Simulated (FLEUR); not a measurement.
# PrS: which magnetic order is lowest, part 2 of 2

Does PrS prefer parallel or opposed moments?

FLEUR MaX-R8.1; PBE with U = 6 eV on Pr f; all-electron FLAPW, Dirac cores, scalar-relativistic bands.

So far. Step 2 (Run 1 (ferro +)): After 27 cycles the largest moment stands at 2.15 μB.

## 3. Order 2, typed as antiferro q=(0,1/2,1/2) +-

Another pattern of signs weighs the neighbour shells otherwise.

This order needs a doubled cell of 4 atoms. The mesh is halved along the doubled vector, so that both cells sample the same points. The k list default-1 (kpts.xml, not shown) is a Γ-centred 6×3×6 mesh.

File inp.xml:

```
<?xml version="1.0" encoding="UTF-8" standalone="no"?>
<fleurInput fleurInputVersion="0.39">
   <comment>
      PrS
   </comment>
   <calculationSetup>
      <cutoffs Kmax="3.61" Gmax="10.8" GmaxXC="10.8" numbands="0"/>
      <scfLoop itmax="130" minDistance="0.0001" maxIterBroyd="15" imix="Anderson" alpha="0.05" precondParam="0.0" spinf="2.0" sdNocoIR="T"/>
      <coreElectrons ctail="T" frcor="F" kcrel="0" coretail_lmax="0"/>
      <xcFunctional name="pbe" relativisticCorrections="F"/>
      <magnetism jspins="2"/>
      <soc l_soc="F" theta="0.0" phi="0.0" spav="F"/>
      <expertModes spex="0" secvar="F"/>
      <geometryOptimization l_f="F" forcealpha="1.0" forcemix="BFGS" epsdisp="0.00001" epsforce="0.00001"/>
      <ldaU l_linMix="F" mixParam="0.05" spinf="1.0"/>
   </calculationSetup>
   <cell>
      <bzIntegration valenceElectrons="38.0" mode="hist" fermiSmearingEnergy="0.00293995">
         <kPointListSelection listName="default-1"/>
         <xi:include xmlns:xi="http://www.w3.org/2001/XInclude" href="kpts.xml"> </xi:include>
      </bzIntegration>
      <xi:include xmlns:xi="http://www.w3.org/2001/XInclude" href="sym.xml"> </xi:include>
      <bulkLattice scale="1.0">
         <bravaisMatrix>
            <row-1>    0.0000000000000000     5.4170889087783598     5.4170889087783598</row-1>
            <row-2>   10.8341778175567196     0.0000000000000000    10.8341778175567196</row-2>
            <row-3>   10.8341778175567196     5.4170889087783598     5.4170889087783598</row-3>
         </bravaisMatrix>
      </bulkLattice>
   </cell>
   <atomSpecies>
      <species name="Praseodymi2.000" element="Pr" atomicNumber="59">
         <mtSphere radius="2.8" gridPoints="925" logIncrement="0.014"/>
         <atomicCutoffs lmax="10" lnonsphr="8"/>
         <electronConfig flipSpins="F">
            <coreConfig>(1s1/2) (2s1/2) (2p1/2) (2p3/2) (3s1/2) (3p1/2) (3p3/2) (4s1/2) (3d3/2) (3d5/2) (4p1/2) (4p3/2) (4d3/2) (4d5/2)</coreConfig>
            <valenceConfig>(5s1/2) (5p1/2) (5p3/2) (6s1/2) (4f5/2) (4f7/2)</valenceConfig>
            <stateOccupation state="(4f5/2)" spinUp="0.7857142857143" spinDown="0.5"/>
            <stateOccupation state="(4f7/2)" spinUp="1.7142857142857" spinDown="0.0"/>
         </electronConfig>
         <energyParameters s="6" p="6" d="5" f="4"/>
         <ldaU l="3" U="6.0" J="0.0" l_amf="F"/>
         <lo type="SCLO" l="0" n="5" eDeriv="0"/>
         <lo type="SCLO" l="1" n="5" eDeriv="0"/>
      </species>
      <species name="Praseodymi-2.000" element="Pr" atomicNumber="59">
         <mtSphere radius="2.8" gridPoints="925" logIncrement="0.014"/>
         <atomicCutoffs lmax="10" lnonsphr="8"/>
         <electronConfig flipSpins="F">
            <coreConfig>(1s1/2) (2s1/2) (2p1/2) (2p3/2) (3s1/2) (3p1/2) (3p3/2) (4s1/2) (3d3/2) (3d5/2) (4p1/2) (4p3/2) (4d3/2) (4d5/2)</coreConfig>
            <valenceConfig>(5s1/2) (5p1/2) (5p3/2) (6s1/2) (4f5/2) (4f7/2)</valenceConfig>
            <stateOccupation state="(4f5/2)" spinUp="0.5" spinDown="0.7857142857143"/>
            <stateOccupation state="(4f7/2)" spinUp="0.0" spinDown="1.7142857142857"/>
         </electronConfig>
         <energyParameters s="6" p="6" d="5" f="4"/>
         <ldaU l="3" U="6.0" J="0.0" l_amf="F"/>
         <lo type="SCLO" l="0" n="5" eDeriv="0"/>
         <lo type="SCLO" l="1" n="5" eDeriv="0"/>
      </species>
      <species name="Sulfur (S)" element="S" atomicNumber="16">
         <mtSphere radius="2.08" gridPoints="687" logIncrement="0.017"/>
         <atomicCutoffs lmax="8" lnonsphr="6"/>
         <electronConfig flipSpins="F">
            <coreConfig>(1s1/2) (2s1/2) (2p1/2) (2p3/2)</coreConfig>
            <valenceConfig>(3s1/2) (3p1/2) (3p3/2)</valenceConfig>
            <stateOccupation state="(3p1/2)" spinUp="0.666667" spinDown="0.666667"/>
            <stateOccupation state="(3p3/2)" spinUp="1.333333" spinDown="1.333333"/>
         </electronConfig>
         <energyParameters s="3" p="3" d="3" f="4"/>
      </species>
   </atomSpecies>
   <atomGroups>
      <atomGroup species="Praseodymi2.000">
         <relPos label="                   1">.0000000000 .0000000000 .0000000000</relPos>
         <force calculate="T" relaxXYZ="TTT"/>
      </atomGroup>
      <atomGroup species="Praseodymi-2.000">
         <relPos label="                   2">.0000000000 1.000/2.000 .0000000000</relPos>
         <force calculate="T" relaxXYZ="TTT"/>
      </atomGroup>
      <atomGroup species="Sulfur (S)">
         <relPos label="                   3">1.000/2.000 .0000000000 1.000/2.000</relPos>
         <force calculate="T" relaxXYZ="TTT"/>
      </atomGroup>
      <atomGroup species="Sulfur (S)">
         <relPos label="                   4">1.000/2.000 1.000/2.000 1.000/2.000</relPos>
         <force calculate="T" relaxXYZ="TTT"/>
      </atomGroup>
   </atomGroups>
   <output dos="F" band="F" slice="F">
      <bandDOS minEnergy="-.5*Htr" maxEnergy="0.5*Htr" sigma="0.015" storeEVData="T"/>
      <plotting iplot="0" polar="F">
         <plot TwoD="T" vec1="  1.0  0.0  0.0" vec2="  0.0  1.0  0.0" vec3="  0.0  0.0  1.0" zero="  0.0  0.0  0.0" file="plot"/>
      </plotting>
      <moessbauerParams electricFieldGradient="F" isomerShift="F" coreHyperfine="F" valenceHyperfine="F"/>
   </output>
</fleurInput>
```

File crystal.txt:

```
PrS
&input film=F cartesian=F /
0.00000000000  2.86660000000  2.86660000000
5.73320000000  0.00000000000  5.73320000000
5.73320000000  2.86660000000  2.86660000000
1.8897261246
1.0 1.0 1.0

4
59 0.00000000000  0.00000000000  0.00000000000 : 2.000
59 0.00000000000  0.50000000000  0.00000000000 : -2.000
16 0.50000000000  0.00000000000  0.50000000000
16 0.50000000000  0.50000000000  0.50000000000

&kpt div1=6 div2=3 div3=6 gamma=T /
```

The run is started by

```
> OMP_NUM_THREADS=1 inpgen -f crystal.txt > inpgen.log  # inp.xml is then edited as shown
> OMP_NUM_THREADS=1 mpirun -n 4 fleur_MPI > fleur.log
```

The log of the run:

```text
[banner, memory and clock lines left out]
Welcome to FLEUR        (www.flapw.de)
      MaX-Release 8.1          (www.max-centre.eu)

 ========== k-point set info ==========
 Selected k-point list: default-1
 k-point list type: mesh
 0 x 0 x 0
 Number of k points: 36

 ------------Calculation Setup---------------------------
 Number of PE/node        :            4
 Number of OMP-threads    :            1
 k-points in parallel     :            4
 pe's per k-point         :            1
 No of k-point loops      :            9
 Eigenvalue solver        :       lapack
 Number of basis functions:          537
 Approximate size of matrices (H+S) per k-point:         0.004 GB
 Iteration:     1   Distance:      29.42551871 me/bohr^3
 Iteration:     2   Distance:      26.13248602 me/bohr^3
 Iteration:     3   Distance:      23.94542776 me/bohr^3
 Iteration:     4   Distance:      17.72299019 me/bohr^3
 Iteration:     5   Distance:      16.24846741 me/bohr^3
 Iteration:     6   Distance:       5.92282407 me/bohr^3
 Iteration:     7   Distance:       1.52876005 me/bohr^3
 Iteration:     8   Distance:       1.37306947 me/bohr^3
 Iteration:     9   Distance:       0.53045380 me/bohr^3
 Iteration:    10   Distance:       0.40390585 me/bohr^3
 Iteration:    11   Distance:       0.30212215 me/bohr^3
 Iteration:    12   Distance:       0.17262919 me/bohr^3
 Iteration:    13   Distance:       0.16674020 me/bohr^3
 Iteration:    14   Distance:       0.13007345 me/bohr^3
 Iteration:    15   Distance:       0.06599826 me/bohr^3
 Iteration:    16   Distance:       0.06142655 me/bohr^3
 Iteration:    17   Distance:       0.04767127 me/bohr^3
 Iteration:    18   Distance:       0.00981382 me/bohr^3
 Iteration:    19   Distance:       0.00679372 me/bohr^3
 Iteration:    20   Distance:       0.00314021 me/bohr^3
 Iteration:    21   Distance:       0.00063618 me/bohr^3
 Iteration:    22   Distance:       0.00277479 me/bohr^3
 Iteration:    23   Distance:       0.00279358 me/bohr^3
 Iteration:    24   Distance:       0.00053504 me/bohr^3
 Iteration:    25   Distance:       0.00044534 me/bohr^3
 Iteration:    26   Distance:       0.00025986 me/bohr^3
 Iteration:    27   Distance:       0.00001551 me/bohr^3

 ********************************************************************
 Run finished successfully
 Stop message:
   all done
 ********************************************************************

--- out.xml (last complete iteration) ---
<iteration numberForCurrentRun="   27" overallNumber="   27">
         [... left out ...]
         <bandgap value="0.0000000008" units="eV"/>
         <sumValenceSingleParticleEnergies value="-3.5628398103" units="Htr"/>
         <FermiEnergy value="0.3945096296" units="Htr"/>
         <valenceDensity>
            <mtCharges spin="1">
               <mtCharge atomType="1" total="6.4352732" s="1.0341526" p="2.9015575" d="0.4574723" f="2.0369871"/>
               <mtCharge atomType="2" total="4.3823607" s="1.0314704" p="2.8923015" d="0.3966696" f="0.0566545"/>
               <mtCharge atomType="3" total="2.1231638" s="0.7153430" p="1.3809709" d="0.0254531" f="0.0011629"/>
               <mtCharge atomType="4" total="2.1185383" s="0.7145327" p="1.3755686" d="0.0269950" f="0.0012006"/>
            </mtCharges>
            <mtCharges spin="2">
               <mtCharge atomType="1" total="4.3823608" s="1.0314704" p="2.8923015" d="0.3966696" f="0.0566545"/>
               <mtCharge atomType="2" total="6.4352731" s="1.0341526" p="2.9015575" d="0.4574723" f="2.0369871"/>
               <mtCharge atomType="3" total="2.1185383" s="0.7145327" p="1.3755686" d="0.0269950" f="0.0012006"/>
               <mtCharge atomType="4" total="2.1231638" s="0.7153430" p="1.3809709" d="0.0254531" f="0.0011629"/>
            </mtCharges>
            <spinDependentCharge spin="1" total="19.0000000" interstitial="3.9406640" mtSpheres="15.0593360"/>
            <spinDependentCharge spin="2" total="19.0000000" interstitial="3.9406640" mtSpheres="15.0593360"/>
            <totalCharge value="38.0000000000"/>
         </valenceDensity>
         [... left out ...]
         <magneticMomentsInMTSpheres units="muBohr">
            <globalMagMoment atomType="1" vec="0.00000   0.00000   2.05291"/>
            <localMagMoment atomType="1" vec="0.00000   0.00000   2.05291"/>
            <globalMagMoment atomType="2" vec="0.00000   0.00000  -2.05291"/>
            <localMagMoment atomType="2" vec="0.00000   0.00000  -2.05291"/>
            <globalMagMoment atomType="3" vec="0.00000   0.00000   0.00463"/>
            <localMagMoment atomType="3" vec="0.00000   0.00000   0.00463"/>
            <globalMagMoment atomType="4" vec="0.00000   0.00000  -0.00463"/>
            <localMagMoment atomType="4" vec="0.00000   0.00000  -0.00463"/>
         </magneticMomentsInMTSpheres>
         [... left out ...]
         <totalEnergy value="   -19284.1869458455" units="Htr">
            <sumOfEigenvalues value="   -11843.3044976627">
               <coreElectrons value="-11839.7416578524"/>
               <valenceElectrons value="-3.5628398103"/>
            </sumOfEigenvalues>
            <densityCoulombPotentialIntegral value="-31896.7412909721"/>
            <densityEffectivePotentialIntegral value="-32529.3582621573"/>
            <chargeDenXCDenIntegral value="-484.8165407502"/>
            <FockExchangeEnergyValence value="0.0000000000"/>
            <FockExchangeEnergyCore value="0.0000000000"/>
         [... left out ...]
            <dftUCorrection value="-0.4262854228"/>
            <tkbTimesEntropy value="0.0009813341"/>
            <freeEnergy value="-19284.1879271796"/>
            <extrapolationTo0K value="-19284.1874365125"/>
         </totalEnergy>
         [... left out ...]
         <ldaUDensityMatrixConvergence>
            <distance spin="1" distance="0.000002"/>
            <distance spin="2" distance="0.000002"/>
         </ldaUDensityMatrixConvergence>
         <densityConvergence units="me/bohr^3">
            <chargeDensity spin="1" distance="0.0000108555"/>
            <chargeDensity spin="2" distance="0.0000108080"/>
            <overallChargeDensity distance="0.0000151291"/>
            <spinDensity distance="0.0000155054"/>
         </densityConvergence>
      </iteration>
```

Wall time 2 min (4 MPI ranks of Intel Xeon Platinum 8259CL at 2.50GHz (Skylake/Cascade Lake), shared host); peak memory 0.49 GiB.

Spin moment in the muffin-tin sphere by atom:

| atom | spin moment in the muffin-tin sphere (μB) |
| --- | --- |
| Pr1 | 2.05 |
| Pr2 | -2.05 |
| S3 | 0.00 |
| S4 | 0.00 |

This step gave:

```
free energy                                                       : -524749.4861 eV
program's band gap on this mesh (in a metal only a level spacing) : 8.00e-10 eV
magnetization                                                     : 0 μB
final state                                                       : antiferromagnetic
```

It lies 1686 meV a seeded atom under the first start (under a U so large a difference can come mostly from another filling of the orbitals), and its largest moment is 2.05 μB against 2.15 μB.

## 4. Run 3 (antiferro q=(0,0,1/2) +-)

Another pattern of signs weighs the neighbour shells otherwise.

This order needs a doubled cell of 4 atoms. The mesh is halved along the doubled vector, so that both cells sample the same points. The k list default-1 (kpts.xml, not shown) is a Γ-centred 6×6×3 mesh.

inp.xml, as its differences from that of step 3:

```diff
@@ -25,4 +25,4 @@
             <row-1>    0.0000000000000000     5.4170889087783598     5.4170889087783598</row-1>
-            <row-2>   10.8341778175567196     0.0000000000000000    10.8341778175567196</row-2>
-            <row-3>   10.8341778175567196     5.4170889087783598     5.4170889087783598</row-3>
+            <row-2>    5.4170889087783598     0.0000000000000000     5.4170889087783598</row-2>
+            <row-3>   10.8341778175567196    10.8341778175567196     0.0000000000000000</row-3>
          </bravaisMatrix>
@@ -77,3 +77,3 @@
       <atomGroup species="Praseodymi-2.000">
-         <relPos label="                   2">.0000000000 1.000/2.000 .0000000000</relPos>
+         <relPos label="                   2">.0000000000 .0000000000 1.000/2.000</relPos>
          <force calculate="T" relaxXYZ="TTT"/>
@@ -81,7 +81,4 @@
       <atomGroup species="Sulfur (S)">
-         <relPos label="                   3">1.000/2.000 .0000000000 1.000/2.000</relPos>
-         <force calculate="T" relaxXYZ="TTT"/>
-      </atomGroup>
-      <atomGroup species="Sulfur (S)">
-         <relPos label="                   4">1.000/2.000 1.000/2.000 1.000/2.000</relPos>
+         <relPos label="                   3">1.000/2.000 1.000/2.000 1.000/4.000</relPos>
+         <relPos label="                   4">1.000/2.000 1.000/2.000 -1.000/4.000</relPos>
          <force calculate="T" relaxXYZ="TTT"/>
```

File crystal.txt:

```
PrS
&input film=F cartesian=F /
0.00000000000  2.86660000000  2.86660000000
2.86660000000  0.00000000000  2.86660000000
5.73320000000  5.73320000000  0.00000000000
1.8897261246
1.0 1.0 1.0

4
59 0.00000000000  0.00000000000  0.00000000000 : 2.000
59 0.00000000000  0.00000000000  0.50000000000 : -2.000
16 0.50000000000  0.50000000000  0.25000000000
16 0.50000000000  0.50000000000  0.75000000000

&kpt div1=6 div2=6 div3=3 gamma=T /
```

The log of the run:

```text
[banner, memory and clock lines left out]
Welcome to FLEUR        (www.flapw.de)
      MaX-Release 8.1          (www.max-centre.eu)

 ========== k-point set info ==========
 Selected k-point list: default-1
 k-point list type: mesh
 0 x 0 x 0
 Number of k points: 36

 [... set-up left out ...]
 Iteration:     1   Distance:      29.53372921 me/bohr^3
 Iteration:     2   Distance:      26.12751707 me/bohr^3
 Iteration:     3   Distance:      23.97897662 me/bohr^3
 Iteration:     4   Distance:      17.50657219 me/bohr^3
 Iteration:     5   Distance:      15.91382524 me/bohr^3
[...]
[... left out ...]
            <freeEnergy value="-19284.1880712290"/>
            <extrapolationTo0K value="-19284.1875845117"/>
         </totalEnergy>
         [... left out ...]
         <ldaUDensityMatrixConvergence>
            <distance spin="1" distance="0.000348"/>
            <distance spin="2" distance="0.000351"/>
         </ldaUDensityMatrixConvergence>
         <densityConvergence units="me/bohr^3">
            <chargeDensity spin="1" distance="0.0017198006"/>
            <chargeDensity spin="2" distance="0.0017163358"/>
            <overallChargeDensity distance="0.0024364731"/>
            <spinDensity distance="0.0024229412"/>
         </densityConvergence>
      </iteration>
```

It took 10 min on 4 MPI ranks; peak memory 0.48 GiB.

The run stopped without converging, so none of its numbers is a property of the system.

After 130 cycles the density distance stands at 0.0024 me/bohr³, above the threshold of 0.0001.

## 5. Energies of the orders

Free energies are divided by the number of seeded atoms, so that cells of unlike size compare. Wavevectors q in the names are fractions of the primitive cell's reciprocal vectors.

Orders:

| start | final state | typed order kept | energy over the lowest (meV a seeded atom) | largest sphere moment (μB) | net moment (μB a primitive cell) | mesh matched | CPU time (s) |
| --- | --- | --- | --- | --- | --- | --- | --- |
| ferro + | ferromagnetic | yes | 1686 | 2.148 | 2.243 | yes | 101 |
| antiferro q=(0,1/2,1/2) +- | antiferromagnetic | yes | 0 | 2.053 | 0 | yes | 480.9 |

Eigenvalues of the occupation matrices of the first corrected atom:

| start | majority spin | minority spin |
| --- | --- | --- |
| ferro + | 0.98 0.36 0.36 0.36 0.01 0.01 0.01 | 0.01 0.01 0.01 0.00 0.00 0.00 0.00 |
| antiferro q=(0,1/2,1/2) +- | 0.98 0.98 0.02 0.02 0.02 0.01 0.01 | 0.01 0.01 0.01 0.00 0.00 0.00 0.00 |

## 6. Results

```
moments, largest by run : 2.15, 2.05 μB
spread of the energies  : 1686 meV a seeded atom
```

No order can be named lowest. Under a U these runs seem to end in unlike orbital states: the occupations of the corrected shell differ between them, or their energies lie too far apart for exchange. The differences are then no exchange energies. Open f shells have many stationary orbital fillings, so the state need not be the lowest, and spin-only moments miss the orbital part.

[Logs and program files are shortened in this print: banners, set-up blocks, solver, clock and traceback lines can be left out without a mark of their own.]

[Logs are printed without paths, hosts, clocks, repeated set-up lines and the standing remarks that a program may print on its own settings, such as how far it seeks lower states.]

[Hosts, paths, dates, database ids (printed as entryN), source tags and the programs' standing remarks are cut or masked in the printed files.]

[Where a cell is said to come from a database of computed structures, the database is the Materials Project.]
